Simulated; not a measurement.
# SrMn2P2: which magnetic order is lowest

Does SrMn2P2 prefer parallel or opposed moments?

Calculated with an electronic-structure code; PBE; plane-wave spin-polarised DFT, collinear, default PAW files, self-consistent single point.

Report form: the programs' logs are mostly left out.

**1. The starting structure**

It takes space group P-3m1 (No. 164, trigonal). Conventional cell: a = 3.852 Å, b = 3.852 Å, c = 7.126 Å, α = 90.00°, β = 90.00°, γ = 120.00°. Nearest to Sr lie 6 P at 3.06 Å. Nearest to Mn lie 4 P at 2.27 to 2.32 Å. Nearest to P lie 4 Mn at 2.27 to 2.32 Å and 3 Sr at 3.06 Å. Farther neighbours are not listed.

Structure file:

```cif
data_structure
_symmetry_space_group_name_H-M 'P-3m1'
_symmetry_Int_Tables_number 164
_cell_length_a 3.8517
_cell_length_b 3.8517
_cell_length_c 7.1257
_cell_angle_alpha 90.000
_cell_angle_beta 90.000
_cell_angle_gamma 120.000
_cell_volume 91.55
loop_
_atom_site_label
_atom_site_type_symbol
_atom_site_symmetry_multiplicity
_atom_site_Wyckoff_symbol
_atom_site_fract_x
_atom_site_fract_y
_atom_site_fract_z
_atom_site_occupancy
Sr1 Sr 1 a 0.00000 0.00000 0.00000 1
Mn1 Mn 2 d 0.66667 0.33333 0.38777 1
P1 P 2 d 0.66667 0.33333 0.70594 1
```

**2. Run 1 (ferro ++)**

The first start has every moment pointing the same way.

input.yaml

```yaml
crystal:
  lattice:
    - [3.8517263772, 0.0, 0.0]
    - [-1.9258631886, 3.3356928911, 0.0]
    - [0.0, 0.0, 7.125747]
  atoms:
    - { symbol: Sr, position: [0.0, 0.0, 0.0] }
    - { symbol: Mn, position: [0.66666667, 0.33333333, 0.387774], spin: 3.5 }
    - { symbol: Mn, position: [0.33333333, 0.66666667, 0.612226], spin: 3.5 }
    - { symbol: P, position: [0.66666667, 0.33333333, 0.705941] }
    - { symbol: P, position: [0.33333333, 0.66666667, 0.294059] }
magnetization:
  spin_polarized: true
kpoints:
  mp_grid: { grid: [14, 14, 6] }
hamiltonian:
  xc: pbe
scf:
  occupations: { method: fermi_dirac, width: 0.15 }
  lower_state_search: "off"
checkpoint:
  write: ground.run
  compress: false
  write_wavefunctions: false
  write_every: 100000
```

Launch:

```sh
dft run input.yaml --threads 4 --pin off --max-ram 8192MiB --backend cpu --events-out ev --progress --plain --runs-dir out
```

Run time: 11 s. Hardware: 4 threads of Arm Neoverse V2, shared host; peak memory 0.78 GiB; 41 s of CPU time.

Site moment by atom:

```csv
atom,site moment (μB)
Sr1,0.00
Mn2,1.96
Mn3,1.96
P4,-0.08
P5,-0.08
```

The run ends ferromagnetic, with moments up to 1.96 μB.

**3. Start 2: antiferro q=(0,1/2,1/2) +−−+**

Wavevectors q are in fractions of the reciprocal vectors of the first cell as typed.

Opposed moments come next.

The cell is doubled to 10 atoms to hold this order.

input.yaml, the sections that differ from step 2:

```yaml
crystal:
  lattice:
    - [3.8517263772, 0.0, 0.0]
    - [-3.8517263772, 6.6713857822, 0.0]
    - [-1.9258631886, 3.3356928911, 7.125747]
  atoms:
    - { symbol: Sr, position: [0.0, 0.0, 0.0] }
    - { symbol: Sr, position: [0.0, 0.5, 0.0] }
    - { symbol: Mn, position: [0.66666667, 0.972779665, 0.387774], spin: 3.5 }
    - { symbol: Mn, position: [0.66666667, 0.472779665, 0.387774], spin: -3.5 }
    - { symbol: Mn, position: [0.33333333, 0.027220335, 0.612226], spin: -3.5 }
    - { symbol: Mn, position: [0.33333333, 0.527220335, 0.612226], spin: 3.5 }
    - { symbol: P, position: [0.66666667, 0.813696165, 0.705941] }
    - { symbol: P, position: [0.66666667, 0.313696165, 0.705941] }
    - { symbol: P, position: [0.33333333, 0.186303835, 0.294059] }
    - { symbol: P, position: [0.33333333, 0.686303835, 0.294059] }
kpoints:
  mp_grid: { grid: [13, 13, 13] }
# magnetization, hamiltonian, scf, checkpoint: as in step 2
```

The job ended after 2.1 min (4 threads; peak memory 6.3 GiB; 8.3 min of CPU time).

Site moment by atom:

```csv
atom,site moment (μB)
Sr1,0.00
Sr2,0.00
Mn3,2.21
Mn4,-2.21
Mn5,-2.21
Mn6,2.21
P7,-0.01
P8,0.01
P9,0.01
P10,-0.01
```

The run ends antiferromagnetic, with moments up to 2.21 μB, 1.23 meV an atom above the first run in free energy.

**4. Start 3: antiferro q=(0,1/2,0) +−−+**

A self-consistent run from these starting moments shows which magnetic state they lead to.

The cell is doubled to 10 atoms to hold this order.

This run holds the same structure in another cell (c 8.100 → 7.126 Å, α 61.6 → 90.0°, β 103.8 → 90.0°).

input.yaml, the sections that differ from step 3:

```yaml
crystal:
  lattice:
    - [3.8517263772, 0.0, 0.0]
    - [-3.8517263772, 6.6713857822, 0.0]
    - [0.0, 0.0, 7.125747]
  atoms:
    - { symbol: Sr, position: [0.0, 0.0, 0.0] }
    - { symbol: Sr, position: [0.0, 0.5, 0.0] }
    - { symbol: Mn, position: [0.66666667, 0.166666665, 0.387774], spin: 3.5 }
    - { symbol: Mn, position: [0.66666667, 0.666666665, 0.387774], spin: -3.5 }
    - { symbol: Mn, position: [0.33333333, 0.333333335, 0.612226], spin: -3.5 }
    - { symbol: Mn, position: [0.33333333, 0.833333335, 0.612226], spin: 3.5 }
    - { symbol: P, position: [0.66666667, 0.166666665, 0.705941] }
    - { symbol: P, position: [0.66666667, 0.666666665, 0.705941] }
    - { symbol: P, position: [0.33333333, 0.333333335, 0.294059] }
    - { symbol: P, position: [0.33333333, 0.833333335, 0.294059] }
kpoints:
  mp_grid: { grid: [14, 7, 6] }
# magnetization, hamiltonian, scf, checkpoint: as in step 3
```

Run time: 42 s. Hardware: 4 threads; peak memory 2.5 GiB; 2.8 min of CPU time.

Site moment by atom:

```csv
atom,site moment (μB)
Sr1,-0.01
Sr2,0.01
Mn3,2.21
Mn4,-2.21
Mn5,-2.21
Mn6,2.21
P7,-0.01
P8,0.01
P9,0.01
P10,-0.01
```

The run ends antiferromagnetic, with moments up to 2.21 μB, 0.987 meV an atom above the first run in free energy.

**5. Start 4: antiferro q=(0,0,1/2) +−+−**

The density is converged from the given moments; the state reached depends on that start.

This order needs a doubled cell of 10 atoms.

This run holds the same structure in another cell (b 7.703 → 3.852 Å, c 7.126 → 14.251 Å).

input.yaml, the sections that differ from step 4:

```yaml
crystal:
  lattice:
    - [3.8517263772, 0.0, 0.0]
    - [-1.9258631886, 3.3356928911, 0.0]
    - [0.0, 0.0, 14.251494]
  atoms:
    - { symbol: Sr, position: [0.0, 0.0, 0.0] }
    - { symbol: Sr, position: [0.0, 0.0, 0.5] }
    - { symbol: Mn, position: [0.66666667, 0.33333333, 0.193887], spin: 3.5 }
    - { symbol: Mn, position: [0.66666667, 0.33333333, 0.693887], spin: -3.5 }
    - { symbol: Mn, position: [0.33333333, 0.66666667, 0.306113], spin: 3.5 }
    - { symbol: Mn, position: [0.33333333, 0.66666667, 0.806113], spin: -3.5 }
    - { symbol: P, position: [0.66666667, 0.33333333, 0.3529705] }
    - { symbol: P, position: [0.66666667, 0.33333333, 0.8529705] }
    - { symbol: P, position: [0.33333333, 0.66666667, 0.1470295] }
    - { symbol: P, position: [0.33333333, 0.66666667, 0.6470295] }
kpoints:
  mp_grid: { grid: [14, 14, 3] }
# magnetization, hamiltonian, scf, checkpoint: as in step 4
```

Elapsed: 13 s, on 4 threads; peak memory 1.2 GiB; 50 s of CPU time.

The run ends antiferromagnetic, with moments up to 1.99 μB, 2.98 meV an atom below the first run in free energy.

**6. Start 5: antiferro +−**

input.yaml, the sections that differ from step 5:

```yaml
crystal:
  lattice:
    - [3.8517263772, 0.0, 0.0]
    - [-1.9258631886, 3.3356928911, 0.0]
    - [0.0, 0.0, 7.125747]
  atoms:
    - { symbol: Sr, position: [0.0, 0.0, 0.0] }
    - { symbol: Mn, position: [0.66666667, 0.33333333, 0.387774], spin: 3.5 }
    - { symbol: Mn, position: [0.33333333, 0.66666667, 0.612226], spin: -3.5 }
    - { symbol: P, position: [0.66666667, 0.33333333, 0.705941] }
    - { symbol: P, position: [0.33333333, 0.66666667, 0.294059] }
kpoints:
  mp_grid: { grid: [14, 14, 6] }
# magnetization, hamiltonian, scf, checkpoint: as in step 5
```

Run time: 19 s. Hardware: 4 threads; peak memory 0.82 GiB; 76 s of CPU time.

The run ends antiferromagnetic, with moments up to 2.48 μB, 22.2 meV an atom below the first run in free energy.

**7. Start 6: antiferro q=(0,1/2,1/2) +−+−**

This order needs a doubled cell of 10 atoms.

input.yaml, the sections that differ from step 6:

```yaml
crystal:
  lattice:
    - [3.8517263772, 0.0, 0.0]
    - [-3.8517263772, 6.6713857822, 0.0]
    - [-1.9258631886, 3.3356928911, 7.125747]
  atoms:
    - { symbol: Sr, position: [0.0, 0.0, 0.0] }
    - { symbol: Sr, position: [0.0, 0.5, 0.0] }
    - { symbol: Mn, position: [0.66666667, 0.972779665, 0.387774], spin: 3.5 }
    - { symbol: Mn, position: [0.66666667, 0.472779665, 0.387774], spin: -3.5 }
    - { symbol: Mn, position: [0.33333333, 0.027220335, 0.612226], spin: 3.5 }
    - { symbol: Mn, position: [0.33333333, 0.527220335, 0.612226], spin: -3.5 }
    - { symbol: P, position: [0.66666667, 0.813696165, 0.705941] }
    - { symbol: P, position: [0.66666667, 0.313696165, 0.705941] }
    - { symbol: P, position: [0.33333333, 0.186303835, 0.294059] }
    - { symbol: P, position: [0.33333333, 0.686303835, 0.294059] }
kpoints:
  mp_grid: { grid: [13, 13, 13] }
# magnetization, hamiltonian, scf, checkpoint: as in step 6
```

Run time: 1.9 min. Hardware: 4 threads; peak memory 6.3 GiB; 7.7 min of CPU time.

The run ends antiferromagnetic, with moments up to 2.13 μB, 4.76 meV an atom above the first run in free energy.

**8. Energies of the orders**

Lowest of the starts tried; no proof of the ground state. Ranking, by row:

```
                 typed order        final state  order kept  energy over the lowest (meV an atom)  energy (meV a magnetic atom)  largest moment (μB)  net moment (μB a cell)  atoms
                antiferro +-  antiferromagnetic         yes                                     0                             0                2.479                       0      5
  antiferro q=(0,0,1/2) +-+-  antiferromagnetic         yes                                  19.2                         48.01                1.988                       0     10
                    ferro ++      ferromagnetic         yes                                 22.18                         55.45                1.963                   4.122      5
  antiferro q=(0,1/2,0) +--+  antiferromagnetic         yes                                 23.17                         57.92                2.211                       0     10
antiferro q=(0,1/2,1/2) +--+  antiferromagnetic         yes                                 23.41                         58.53                2.213                       0     10
antiferro q=(0,1/2,1/2) +-+-  antiferromagnetic         yes                                 26.94                         67.36                 2.13                       0     10
```

**9. Do the couplings give these energies?**

Couplings from a run on the lowest state (constrained moments), the nearest shells, then any above a tenth of the largest J:

| pair | distance (Å) | mean J (meV) | range within the shell (meV) |
| --- | --- | --- | --- |
| Mn–Mn | 2.74 | -21.9 | 0 |
| Mn–Mn | 3.85 | -3.70 | 0 |
| Mn–Mn | 4.73 | 3.04 | 0 |
| Mn–Mn | 5.96 | -1.02 | 0 |
| Mn–Mn | 6.10 | -0.808 | 0 |
| Mn–Mn | 6.67 | -0.194 | 0 |
| Mn–Mn | 7.09 | -0.283 | 0 |
| Mn–Mn | 7.13 | -0.558 | 0 |

With E = −Σ J e·e over ordered pairs, summed pair by pair out to 11.85 Å, the orders cost (meV a magnetic atom):

| typed order | self-consistent | from the couplings |
| --- | --- | --- |
| antiferro +- | 0.0 | 0.0 |
| antiferro q=(0,0,1/2) +-+- | 48.0 | 121.1 |
| ferro ++ | 55.5 | 132.1 |
| antiferro q=(0,1/2,0) +--+ | 57.9 | 5.0 |
| antiferro q=(0,1/2,1/2) +--+ | 58.5 | 4.1 |
| antiferro q=(0,1/2,1/2) +-+- | 67.4 | 63.4 |

**10. What came out**

```yaml
lowest_state_found: antiferromagnetic (typed antiferro +−)
largest_site_moment_in_that_state: 2.48 μB
net_moment_a_cell_in_that_state: 0 μB
next_state: antiferromagnetic, 48.0 meV a magnetic atom higher
```

Of the runs that finished, the antiferromagnetic state from the start «antiferro +−» lies lowest, with moments up to 2.48 μB, 48 meV a magnetic atom below the next, another antiferromagnetic state. The couplings rank the orders otherwise than the self-consistent runs; why was not tested.

**Limits.** The k meshes of the cells are not all equivalent, which blurs small differences. Only free energies at a smearing of 0.15 eV are compared; with states at the Fermi level the differences shift at zero width. Only 6 distinct collinear end states were compared; further patterns, canted and longer-period orders are not in the ranking. The cell is a computed entry of a database, at its computed volume; whether it is the phase that this substance takes at low temperature was not checked, so the results belong to this structure alone. The program's own search for lower states was off in the run that this rests on.

[Logs and program files are shortened in this print: banners, set-up blocks, solver, clock and traceback lines can be left out without a mark of their own.]

[Logs are printed without paths, hosts, clocks, repeated set-up lines and the standing remarks that a program may print on its own settings, such as how far it seeks lower states.]

[Hosts, paths, dates, database ids (printed as entryN), source tags and the programs' standing remarks are cut or masked in the printed files.]

[Where a cell is said to come from a database of computed structures, the database is the Materials Project.]
